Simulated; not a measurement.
## Charge state +1 of N_i (7-fold void) in Be3N2 (P6_3/mmc)

One charge state (+1) of a self-interstitial in Be3N2 (P6_3/mmc), run in a cell of 120 host atoms with 1 N put in.

Main program and level: unnamed code; plane-wave PAW DFT, PBEsol and r2SCAN; relaxation and single points of a defect supercell at fixed charge in a uniform background.

## Step 1: Set-up

The cell holds 121 atoms: 72 Be and 49 N. Cell: a = 9.829 Å, b = 9.829 Å, c = 9.710 Å, α = 90.0°, β = 90.0°, γ = 120.0°. It derives from Be3N2 (space group P6_3/mmc). Nearest the centre at fractional (0.500, 0.667, 0.090): N121 at 0.00 Å, Be97 at 1.64 Å, Be91 at 1.64 Å, Be92 at 1.64 Å, Be33 at 1.64 Å, N51 at 1.86 Å, N110 at 1.86 Å, N109 at 1.86 Å. The cell carries charge +1.

Screening for the image-charge correction: ε∞ = (4.54, 4.54, 5.47), ε0 = (11.71, 11.71, 32.82), from a response run on this crystal (DFPT, PBEsol) at that run's own cell.

The cell's shortest repeat is 9.7 Å.

## Step 2: Relaxing the atoms, PBEsol

Each atom starts 0.05 Å or so off its site in a random direction: a symmetric start keeps its symmetry, and would miss off-centre moves and Jahn–Teller distortions. Forces are taken at one point at (¼, ¼, ¼). The cell holds 1 electron fewer than the neutral one, with a uniform background that keeps it neutral on the whole.

qp1.relax/input.yaml

```yaml
crystal:
  lattice:
    - [8.51188336, 4.91433815, 0.0]
    - [-8.51188336, 4.91433815, 0.0]
    - [0.0, 0.0, 9.71005664]
  atoms:
    - { symbol: Be, position: [0.0, 0.33333333, 0.07824696] }
    - { symbol: Be, position: [0.16666667, 0.16666667, 0.07824696] }
    - { symbol: Be, position: [0.33333333, 0.0, 0.07824696] }
    - { symbol: Be, position: [0.0, 0.16666667, 0.57824696] }
    - { symbol: Be, position: [0.16666667, 0.0, 0.57824696] }
    - { symbol: Be, position: [0.33333333, 0.33333333, 0.57824696] }
    - { symbol: Be, position: [0.0, 0.16666667, 0.92175304] }
    - { symbol: Be, position: [0.16666667, 0.0, 0.92175304] }
    - { symbol: Be, position: [0.33333333, 0.33333333, 0.92175304] }
    - { symbol: Be, position: [0.0, 0.33333333, 0.42175304] }
    - { symbol: Be, position: [0.16666667, 0.16666667, 0.42175304] }
    - { symbol: Be, position: [0.33333333, 0.0, 0.42175304] }
    - { symbol: Be, position: [0.0, 0.0, 0.25] }
    - { symbol: Be, position: [0.16666667, 0.33333333, 0.25] }
    - { symbol: Be, position: [0.33333333, 0.16666667, 0.25] }
    - { symbol: Be, position: [0.0, 0.0, 0.75] }
    - { symbol: Be, position: [0.16666667, 0.33333333, 0.75] }
    - { symbol: Be, position: [0.33333333, 0.16666667, 0.75] }
    - { symbol: "N", position: [0.0, 0.0, 0.0] }
    - { symbol: "N", position: [0.16666667, 0.33333333, 0.0] }
    - { symbol: "N", position: [0.33333333, 0.16666667, 0.0] }
    - { symbol: "N", position: [0.0, 0.0, 0.5] }
    - { symbol: "N", position: [0.16666667, 0.33333333, 0.5] }
    - { symbol: "N", position: [0.33333333, 0.16666667, 0.5] }
    - { symbol: "N", position: [0.0, 0.33333333, 0.25] }
    - { symbol: "N", position: [0.16666667, 0.16666667, 0.25] }
    - { symbol: "N", position: [0.33333333, 0.0, 0.25] }
    - { symbol: "N", position: [0.0, 0.16666667, 0.75] }
    - { symbol: "N", position: [0.16666667, 0.0, 0.75] }
    - { symbol: "N", position: [0.33333333, 0.33333333, 0.75] }
    - { symbol: Be, position: [0.0, 0.83333333, 0.07824696] }
    - { symbol: Be, position: [0.16666667, 0.66666667, 0.07824696] }
    - { symbol: Be, position: [0.33333333, 0.5, 0.07824696] }
    - { symbol: Be, position: [0.0, 0.66666667, 0.57824696] }
    - { symbol: Be, position: [0.16666667, 0.5, 0.57824696] }
    - { symbol: Be, position: [0.33333333, 0.83333333, 0.57824696] }
    - { symbol: Be, position: [0.0, 0.66666667, 0.92175304] }
    - { symbol: Be, position: [0.16666667, 0.5, 0.92175304] }
    - { symbol: Be, position: [0.33333333, 0.83333333, 0.92175304] }
    - { symbol: Be, position: [0.0, 0.83333333, 0.42175304] }
    - { symbol: Be, position: [0.16666667, 0.66666667, 0.42175304] }
    - { symbol: Be, position: [0.33333333, 0.5, 0.42175304] }
    - { symbol: Be, position: [0.0, 0.5, 0.25] }
    - { symbol: Be, position: [0.16666667, 0.83333333, 0.25] }
    - { symbol: Be, position: [0.33333333, 0.66666667, 0.25] }
    - { symbol: Be, position: [0.0, 0.5, 0.75] }
    - { symbol: Be, position: [0.16666667, 0.83333333, 0.75] }
    - { symbol: Be, position: [0.33333333, 0.66666667, 0.75] }
    - { symbol: "N", position: [0.0, 0.5, 0.0] }
    - { symbol: "N", position: [0.16666667, 0.83333333, 0.0] }
    - { symbol: "N", position: [0.33333333, 0.66666667, 0.0] }
    - { symbol: "N", position: [0.0, 0.5, 0.5] }
    - { symbol: "N", position: [0.16666667, 0.83333333, 0.5] }
    - { symbol: "N", position: [0.33333333, 0.66666667, 0.5] }
    - { symbol: "N", position: [0.0, 0.83333333, 0.25] }
    - { symbol: "N", position: [0.16666667, 0.66666667, 0.25] }
    - { symbol: "N", position: [0.33333333, 0.5, 0.25] }
    - { symbol: "N", position: [0.0, 0.66666667, 0.75] }
    - { symbol: "N", position: [0.16666667, 0.5, 0.75] }
    - { symbol: "N", position: [0.33333333, 0.83333333, 0.75] }
    - { symbol: Be, position: [0.5, 0.33333333, 0.07824696] }
    - { symbol: Be, position: [0.66666667, 0.16666667, 0.07824696] }
    - { symbol: Be, position: [0.83333333, 0.0, 0.07824696] }
    - { symbol: Be, position: [0.5, 0.16666667, 0.57824696] }
    - { symbol: Be, position: [0.66666667, 0.0, 0.57824696] }
    - { symbol: Be, position: [0.83333333, 0.33333333, 0.57824696] }
    - { symbol: Be, position: [0.5, 0.16666667, 0.92175304] }
    - { symbol: Be, position: [0.66666667, 0.0, 0.92175304] }
    - { symbol: Be, position: [0.83333333, 0.33333333, 0.92175304] }
    - { symbol: Be, position: [0.5, 0.33333333, 0.42175304] }
    - { symbol: Be, position: [0.66666667, 0.16666667, 0.42175304] }
    - { symbol: Be, position: [0.83333333, 0.0, 0.42175304] }
    - { symbol: Be, position: [0.5, 0.0, 0.25] }
    - { symbol: Be, position: [0.66666667, 0.33333333, 0.25] }
    - { symbol: Be, position: [0.83333333, 0.16666667, 0.25] }
    - { symbol: Be, position: [0.5, 0.0, 0.75] }
    - { symbol: Be, position: [0.66666667, 0.33333333, 0.75] }
    - { symbol: Be, position: [0.83333333, 0.16666667, 0.75] }
    - { symbol: "N", position: [0.5, 0.0, 0.0] }
    - { symbol: "N", position: [0.66666667, 0.33333333, 0.0] }
    - { symbol: "N", position: [0.83333333, 0.16666667, 0.0] }
    - { symbol: "N", position: [0.5, 0.0, 0.5] }
    - { symbol: "N", position: [0.66666667, 0.33333333, 0.5] }
    - { symbol: "N", position: [0.83333333, 0.16666667, 0.5] }
    - { symbol: "N", position: [0.5, 0.33333333, 0.25] }
    - { symbol: "N", position: [0.66666667, 0.16666667, 0.25] }
    - { symbol: "N", position: [0.83333333, 0.0, 0.25] }
    - { symbol: "N", position: [0.5, 0.16666667, 0.75] }
    - { symbol: "N", position: [0.66666667, 0.0, 0.75] }
    - { symbol: "N", position: [0.83333333, 0.33333333, 0.75] }
    - { symbol: Be, position: [0.5, 0.83333333, 0.07824696] }
    - { symbol: Be, position: [0.66666667, 0.66666667, 0.07824696] }
    - { symbol: Be, position: [0.83333333, 0.5, 0.07824696] }
    - { symbol: Be, position: [0.5, 0.66666667, 0.57824696] }
    - { symbol: Be, position: [0.66666667, 0.5, 0.57824696] }
    - { symbol: Be, position: [0.83333333, 0.83333333, 0.57824696] }
    - { symbol: Be, position: [0.5, 0.66666667, 0.92175304] }
    - { symbol: Be, position: [0.66666667, 0.5, 0.92175304] }
    - { symbol: Be, position: [0.83333333, 0.83333333, 0.92175304] }
    - { symbol: Be, position: [0.5, 0.83333333, 0.42175304] }
    - { symbol: Be, position: [0.66666667, 0.66666667, 0.42175304] }
    - { symbol: Be, position: [0.83333333, 0.5, 0.42175304] }
    - { symbol: Be, position: [0.5, 0.5, 0.25] }
    - { symbol: Be, position: [0.66666667, 0.83333333, 0.25] }
    - { symbol: Be, position: [0.83333333, 0.66666667, 0.25] }
    - { symbol: Be, position: [0.5, 0.5, 0.75] }
    - { symbol: Be, position: [0.66666667, 0.83333333, 0.75] }
    - { symbol: Be, position: [0.83333333, 0.66666667, 0.75] }
    - { symbol: "N", position: [0.5, 0.5, 0.0] }
    - { symbol: "N", position: [0.66666667, 0.83333333, 0.0] }
    - { symbol: "N", position: [0.83333333, 0.66666667, 0.0] }
    - { symbol: "N", position: [0.5, 0.5, 0.5] }
    - { symbol: "N", position: [0.66666667, 0.83333333, 0.5] }
    - { symbol: "N", position: [0.83333333, 0.66666667, 0.5] }
    - { symbol: "N", position: [0.5, 0.83333333, 0.25] }
    - { symbol: "N", position: [0.66666667, 0.66666667, 0.25] }
    - { symbol: "N", position: [0.83333333, 0.5, 0.25] }
    - { symbol: "N", position: [0.5, 0.66666667, 0.75] }
    - { symbol: "N", position: [0.66666667, 0.5, 0.75] }
    - { symbol: "N", position: [0.83333333, 0.83333333, 0.75] }
    - { symbol: "N", position: [0.5, 0.666667, 0.09025] }
  host:
    repeats: [2, 2, 1]
    atoms:
      - { symbol: Be, position: [0.0, 0.66666667, 0.07824696] }
      - { symbol: Be, position: [0.33333333, 0.33333333, 0.07824696] }
      # ... 28 more atoms of the perfect host
total_charge: 1
basis:
  ecutwfc: 420
  xc_grid: 2
hamiltonian:
  xc: pbesol
kpoints:
  mp_grid: { grid: [1, 1, 1], shift: [0.25, 0.25, 0.25] }
scf:
  occupations: { method: fixed }
  max_iter: 60
output:
  forces: true
  charged_corrections:
    epsilon: [4.54, 4.54, 5.47]
    static_epsilon: [11.71, 11.71, 32.82]
    defect_position: [0.5, 0.666667, 0.09025]
relax:
  f_tol: 0.02
  max_steps: 80
  random_displacement: { amplitude: 0.05, seed: 109 }
checkpoint:
  write: "../qp1.relax.run"
  compress: false
  write_wavefunctions: true
  write_every: 100000
```

Run with:

```console
$ dft run input.yaml --threads 4 --pin off --max-ram 7536MiB --backend cpu --events-out ev --progress --plain --runs-dir out
```

Numbers of over 12 decimals in the logs are rounded to 6 here.

Output:

```text
[... repeated set-up lines and file paths are left out, and long positions are rounded to six places ...]
Engine: dft, aarch64-unknown-linux-gnu
Pseudopotentials: kind: paw
Pseudopotential: Be, paw, valence charge 2, recommended cutoff 420 eV (normal), Be.paw
Pseudopotential: N, paw, valence charge 5, recommended cutoff 420 eV (normal), N.paw
Functional definition: PBEsol
  exchange = pbesol_x
  correlation = pbesol_c
Crystal: 121 atoms, lattice volume = 812.349 Å³
Basis set: ecut = 420 eV, 15933 PW (Γ), exchange–correlation on 144×144×144 points (8 copies of the dense FFT grid, shifted against one another)
Bands: 315, of which v1, the nominal top of the filled ones, is band 194 counted from 1 (193 counted from 0)
Symmetry: 1 space group operations
k-points: 1
Non-local potential: Be, projectors of the file, l = 0: 2, l = 1: 2, l = 2: 1
Non-local potential: N, projectors of the file, l = 0: 2, l = 1: 2, l = 2: 1
PAW form: soft (Blöchl's): semilocal exchange-correlation on the pseudo side does not see the compensation charge
PAW frozen core: Be, regenerated for the run's functional, and the local potential with it (the file was generated under x = pbe(κ = 0.804, μ = 0.219515), c = pbe(β = 0.066725))
PAW frozen core: N, regenerated for the run's functional, and the local potential with it (the file was generated under x = pbe(κ = 0.804, μ = 0.219515), c = pbe(β = 0.066725))
PAW one-centre angular grid: Be, 110 points (default); XC on 64 Gauss nodes
PAW one-centre angular grid: N, 110 points (default); XC on 64 Gauss nodes
Initial density: superposition of atomic densities (neutral atoms scaled as one to the charged cell's electrons: chi_scale 0, normalization atom), corrected by the library's trained network
Initial wavefunctions: pseudopotential atomic-orbital guess
Functional: x = pbesol(κ = 0.804, μ = 0.123457), c = pbesol(β = 0.046)
SCF iter   1: F=—  HF=-25180.081891 eV  |F-HF|=—  |Δ(HF+E_count)|=         —  Δρ=1.49e-2  dr2=1.95e0  ethr=1.77e-3  ⟨swp⟩=5.0  Hψ=1158  notcnv=0  defer=119
preconditioner: auto → Resta (q_TF=auto, 2.412 Å⁻¹)  ε∞=3.8  [insulator: Δε(μ)=0.312 eV  Ē_g=15.456 eV  n_scr=198 (ndim 8)  ℏωp=25.7 eV  f_vac=0.000  ε∞_Penn≈3.8]
SCF iter   2: F=—  HF=-25179.660460 eV  |F-HF|=—  |Δ(HF+E_count)|=   4.21e-1  Δρ=1.06e-2  dr2=6.87e-1  ethr=5.02e-4  ⟨swp⟩=3.0  Hψ=521  notcnv=0  defer=119
SCF iter   3: F=—  HF=-25179.788736 eV  |F-HF|=—  |Δ(HF+E_count)|=   1.28e-1  Δρ=1.81e-2  dr2=2.21e0  ethr=1.77e-4  ⟨swp⟩=3.0  Hψ=520  notcnv=0  defer=119  recentre
SCF iter   4: F=—  HF=-25179.597311 eV  |F-HF|=—  |Δ(HF+E_count)|=   1.91e-1  Δρ=4.97e-3  dr2=9.58e-2  ethr=1.77e-4  ⟨swp⟩=2.0  Hψ=393  notcnv=0  defer=119
SCF iter   5: F=—  HF=-25179.582065 eV  |F-HF|=—  |Δ(HF+E_count)|=   1.52e-2  Δρ=8.79e-3  dr2=4.86e-1  ethr=2.47e-5  ⟨swp⟩=2.0  Hψ=395  notcnv=0  defer=119  recentre
SCF iter   6: F=—  HF=-25179.583561 eV  |F-HF|=—  |Δ(HF+E_count)|=   1.50e-3  Δρ=5.69e-3  dr2=1.83e-1  ethr=2.47e-5  ⟨swp⟩=2.0  Hψ=395  notcnv=0  defer=119
SCF iter   7: F=—  HF=-25179.571012 eV  |F-HF|=—  |Δ(HF+E_count)|=   1.25e-2  Δρ=3.72e-3  dr2=7.93e-2  ethr=2.47e-5  ⟨swp⟩=2.0  Hψ=395  notcnv=0  defer=119
SCF iter   8: F=—  HF=-25179.584580 eV  |F-HF|=—  |Δ(HF+E_count)|=   1.36e-2  Δρ=1.72e-2  dr2=1.52e0  ethr=2.04e-5  ⟨swp⟩=2.0  Hψ=326  notcnv=0  defer=119  recentre
SCF iter   9: F=—  HF=-25179.570943 eV  |F-HF|=—  |Δ(HF+E_count)|=   1.36e-2  Δρ=6.42e-3  dr2=2.43e-1  ethr=2.04e-5  ⟨swp⟩=2.0  Hψ=201  notcnv=0  defer=116
SCF iter  10: F=—  HF=-25179.570550 eV  |F-HF|=—  |Δ(HF+E_count)|=   3.93e-4  Δρ=6.23e-3  dr2=2.24e-1  ethr=2.04e-5  ⟨swp⟩=1.0  Hψ=199  notcnv=0  defer=116
SCF iter  11: F=—  HF=-25179.569338 eV  |F-HF|=—  |Δ(HF+E_count)|=   1.21e-3  Δρ=4.06e-3  dr2=9.67e-2  ethr=2.04e-5  ⟨swp⟩=1.0  Hψ=199  notcnv=0  defer=116
SCF iter  12: F=—  HF=-25179.568423 eV  |F-HF|=—  |Δ(HF+E_count)|=   9.15e-4  Δρ=1.46e-3  dr2=1.17e-2  ethr=2.04e-5  ⟨swp⟩=1.0  Hψ=199  notcnv=0  defer=116
SCF iter  13: F=—  HF=-25179.568246 eV  |F-HF|=—  |Δ(HF+E_count)|=   1.76e-4  Δρ=6.72e-4  dr2=1.60e-3  ethr=3.02e-6  ⟨swp⟩=1.0  Hψ=199  notcnv=0  defer=116
SCF iter  14: F=—  HF=-25179.568415 eV  |F-HF|=—  |Δ(HF+E_count)|=   1.69e-4  Δρ=5.66e-4  dr2=1.04e-3  ethr=4.13e-7  ⟨swp⟩=1.0  Hψ=199  notcnv=0  defer=116
SCF iter  15: F=—  HF=-25179.568302 eV  |F-HF|=—  |Δ(HF+E_count)|=   1.14e-4  Δρ=1.47e-4  dr2=7.47e-5  ethr=2.67e-7  ⟨swp⟩=2.0  Hψ=393  notcnv=0  defer=116
SCF iter  16: F=—  HF=-25179.568295 eV  |F-HF|=—  |Δ(HF+E_count)|=   6.46e-6  Δρ=1.37e-4  dr2=8.51e-5  ethr=1.93e-8  ⟨swp⟩=2.0  Hψ=393  notcnv=0  defer=116
SCF iter  17: F=—  HF=-25179.568293 eV  |F-HF|=—  |Δ(HF+E_count)|=   2.24e-6  Δρ=7.41e-5  dr2=2.25e-5  ethr=1.93e-8  ⟨swp⟩=2.0  Hψ=200  notcnv=0  defer=116
SCF iter  18: F=—  HF=-25179.568291 eV  |F-HF|=—  |Δ(HF+E_count)|=   1.58e-6  Δρ=4.59e-5  dr2=1.03e-5  ethr=5.79e-9  ⟨swp⟩=2.0  Hψ=393  notcnv=0  defer=116
SCF iter  19: F=-25179.568290 eV  HF=-25179.568291 eV  |F-HF|=1.51e-6  |Δ(HF+E_count)|=   2.06e-7  Δρ=2.09e-5  dr2=2.04e-6  ethr=2.58e-9  ⟨swp⟩=3.0  Hψ=707  notcnv=0
SCF 1 converged in 19 iterations: F = -25179.568290 eV  dr2 = 2.04e-6
[...]
relax step  10: F+E_penalty+E_count = -25188.69870119 eV  Δ(F+E_penalty+E_count) = -3.629e-1 eV  max|allowed force component| = 8.499e-1 eV/Å  Δτ_max = 0.1947 Å  (6 SCF iters, dr2 threshold 1.00e-4 eV, accepted)
relax step  11: F+E_penalty+E_count = -25189.15129368 eV  Δ(F+E_penalty+E_count) = -4.526e-1 eV  max|allowed force component| = 7.989e-1 eV/Å  Δτ_max = 0.1955 Å  (6 SCF iters, dr2 threshold 1.00e-4 eV, accepted)
relax step  12: F+E_penalty+E_count = -25189.71662610 eV  Δ(F+E_penalty+E_count) = -5.653e-1 eV  max|allowed force component| = 6.786e-1 eV/Å  Δτ_max = 0.2000 Å  (6 SCF iters, dr2 threshold 1.00e-4 eV, accepted)
relax step  13: F+E_penalty+E_count = -25189.63140372 eV  Δ(F+E_penalty+E_count) = +8.522e-2 eV  max|allowed force component| = 4.685e0 eV/Å  Δτ_max = 0.2000 Å  (6 SCF iters, dr2 threshold 1.00e-4 eV, rejected (line search))
relax step  14: F+E_penalty+E_count = -25189.93554950 eV  Δ(F+E_penalty+E_count) = -2.189e-1 eV  max|allowed force component| = 2.477e-1 eV/Å  Δτ_max = 0.1000 Å  (8 SCF iters, accepted)
relax step  15: F+E_penalty+E_count = -25189.99653851 eV  Δ(F+E_penalty+E_count) = -6.099e-2 eV  max|allowed force component| = 1.595e-1 eV/Å  Δτ_max = 0.1000 Å  (6 SCF iters, dr2 threshold 8.17e-6 eV, accepted)
relax step  16: F+E_penalty+E_count = -25190.00080290 eV  Δ(F+E_penalty+E_count) = -4.264e-3 eV  max|allowed force component| = 7.951e-2 eV/Å  Δτ_max = 0.0320 Å  (6 SCF iters, dr2 threshold 3.39e-6 eV, accepted)
relax step  17: F+E_penalty+E_count = -25190.00369830 eV  Δ(F+E_penalty+E_count) = -2.895e-3 eV  max|allowed force component| = 4.525e-2 eV/Å  Δτ_max = 0.0185 Å  (5 SCF iters, dr2 threshold 1.57e-6 eV, accepted)
relax step  18: F+E_penalty+E_count = -25190.00411710 eV  Δ(F+E_penalty+E_count) = -4.188e-4 eV  max|allowed force component| = 2.955e-2 eV/Å  Δτ_max = 0.0071 Å  (5 SCF iters, dr2 threshold 5.09e-7 eV, accepted)
[...]
relax step  19: F+E_penalty+E_count = -25190.00422503 eV  Δ(F+E_penalty+E_count) = -1.079e-4 eV  max|allowed force component| = 1.298e-2 eV/Å  Δτ_max = 0.0031 Å  (5 SCF iters, accepted)
NSCF: frozen V_eff on 1 k-points
the band table was solved once a step of the walk had ended and its energy, with any forces and stress, was formed, with the checks that follow a solve (1641 applications of the Hamiltonian). They found nothing against the state; [...]
SCF converged after 5 iterations
Free energy (F): -25190.004225 eV
Harris-Foulkes:  -25190.004225 eV  (|F-HF|=3.73e-8)
Internal energy: -25190.004225 eV  (E = F + TS)
E sigma→0 (E₀):  -25190.004225 eV
Fermi energy:    8.170749 eV
--- Per-component energies (eV) ---
  E_band       = 686.939940
  E_kinetic    = 8107.600015
  E_local      = -9961.145480  (includes V_loc(G=0)·N_el)
  E_nonlocal   = 2571.185091
  E_hartree    = 3167.987048
  E_xc         = -4390.821178
  E_vxc        = -5303.861456  (∫ρ·V_xc dr)
  E_paw        = -10145.178083  (= ΣΔE_a)
  E_vpaw       = -1062.817481  (= ΣTr[D̂ρ^β])
  E_aug_tail   = 0.004730  (compensation charges beyond the density's cutoff)
  E_ewald      = -14541.699466
  E_core_change = 2.063098  (= ΣΔE_core)
  E_smearing   = -0.000000  (= −TS)
  E_closure    = 0.000000  (closes the sum)
  E_deformation_potential = 18.821189  (in the stress; not in F)
  Σ components = -25190.004225   (vs F -25190.004225, Δ=0.00e0)
--- Forces (eV/Å), atoms counted from 1 ---
  atom   1  Be     0.00106100     0.00105887     0.00192650
  atom   2  Be    -0.00055362     0.00116091     0.00113561
  [... 30 atoms left out ...]
  atom  33  Be    -0.00018722     0.00100288    -0.00067362
  [... 11 atoms left out ...]
  atom  45  Be    -0.00167505    -0.00175594     0.00081009
  [... 5 atoms left out ...]
  atom  51  N      0.00224999     0.00174987     0.00085126
  [... 39 atoms left out ...]
  atom  91  Be    -0.00190396     0.00398925    -0.00311509
  atom  92  Be    -0.00095896     0.00248175    -0.00479344
  [... 4 atoms left out ...]
  atom  97  Be     0.00003613     0.00212164    -0.00115955
  [... 11 atoms left out ...]
  atom 109  N     -0.00004859     0.00199359    -0.00108576
  atom 110  N      0.00040008    -0.01194704     0.00189817
  [... 4 atoms left out ...]
  atom 115  N      0.00158528     0.00094356    -0.00242639
  [... 5 atoms left out ...]
  atom 121  N      0.00338114     0.01297817     0.00048985
  max |Σ_I F_I| component: 2.42e-4 eV/Å
--- Charged-cell corrections in eV (Makov–Payne, q = +1.000 e, ε = [11.710, 11.710, 32.820]) ---
  F (periodic)     = -25190.004225  (uncorrected; the corrections below are reported, never added to it)
  E_corr1          = +0.124288  (monopole, q²α_M/2ε̄L, of the cell on which ε is isotropic)
  F Makov-Payne    = -25189.879937  (F + E_corr1; no measured alignment; for a localised charge, not one spread in a band: unchecked)
  no potential alignment in this run, which stands beside a crystal: run the host's input off dft write-host-input, and read the two finished runs by dft place-levels (neither reads a slab, a wire or a sheet, whose cell leaves a vacuum)
--- Band table (eV) ---
  k-point 0: bands = ["-12.7283", "-8.1084", "-7.8645", "-7.8208", [... 307 left out ...] "19.6742", "19.7044", "19.7484", "19.7706"]
--- Relaxed structure (19 steps of the walk, 18 accepted, 0 SCFs on fresh bases) ---
  F+E_penalty+E_count = -25190.00422503 eV   max|allowed force component| = 1.298e-2 eV/Å
  atoms:
    - { symbol: Be, position: [-0.000226, 0.334948, 0.079952] }
    - { symbol: Be, position: [0.168199, 0.166347, 0.079947] }
    [... 30 atoms left out ...]
    - { symbol: Be, position: [0.324860, 0.491422, 0.083913] }
    [... 11 atoms left out ...]
    - { symbol: Be, position: [0.328526, 0.662177, 0.261106] }
    [... 5 atoms left out ...]
    - { symbol: N, position: [0.323679, 0.658579, -0.000467] }
    [... 39 atoms left out ...]
    - { symbol: Be, position: [0.477445, 0.822627, 0.088543] }
    - { symbol: Be, position: [0.655769, 0.643983, 0.088541] }
    [... 4 atoms left out ...]
    - { symbol: Be, position: [0.466286, 0.632987, 0.917015] }
    [... 11 atoms left out ...]
    - { symbol: N, position: [0.491916, 0.490307, -0.000582] }
    - { symbol: N, position: [0.713684, 0.880255, -0.043121] }
    [... 4 atoms left out ...]
    - { symbol: N, position: [0.493759, 0.830161, 0.258341] }
    [... 5 atoms left out ...]
    - { symbol: N, position: [0.616491, 0.783185, 0.044282] }
```

Wall time 3.3 min (4 threads of Arm Neoverse V2, shared host); peak memory 1.7 GiB; 13 min of CPU time.

[end of part 1 of 3]

[Logs are printed without paths, hosts, clocks, repeated set-up lines and the standing remarks that a program may print on its own settings, such as how far it seeks lower states.]

[Hosts, paths, dates, database ids (printed as entryN), source tags and the programs' standing remarks are cut or masked in the printed files.]

[A defect's name tells the site on which it was built; relaxed atoms can leave that site.]

[For some hosts the program warned that the k-mesh of the response run may be too coarse for force constants and the static dielectric constant; such warnings are not shown here.]
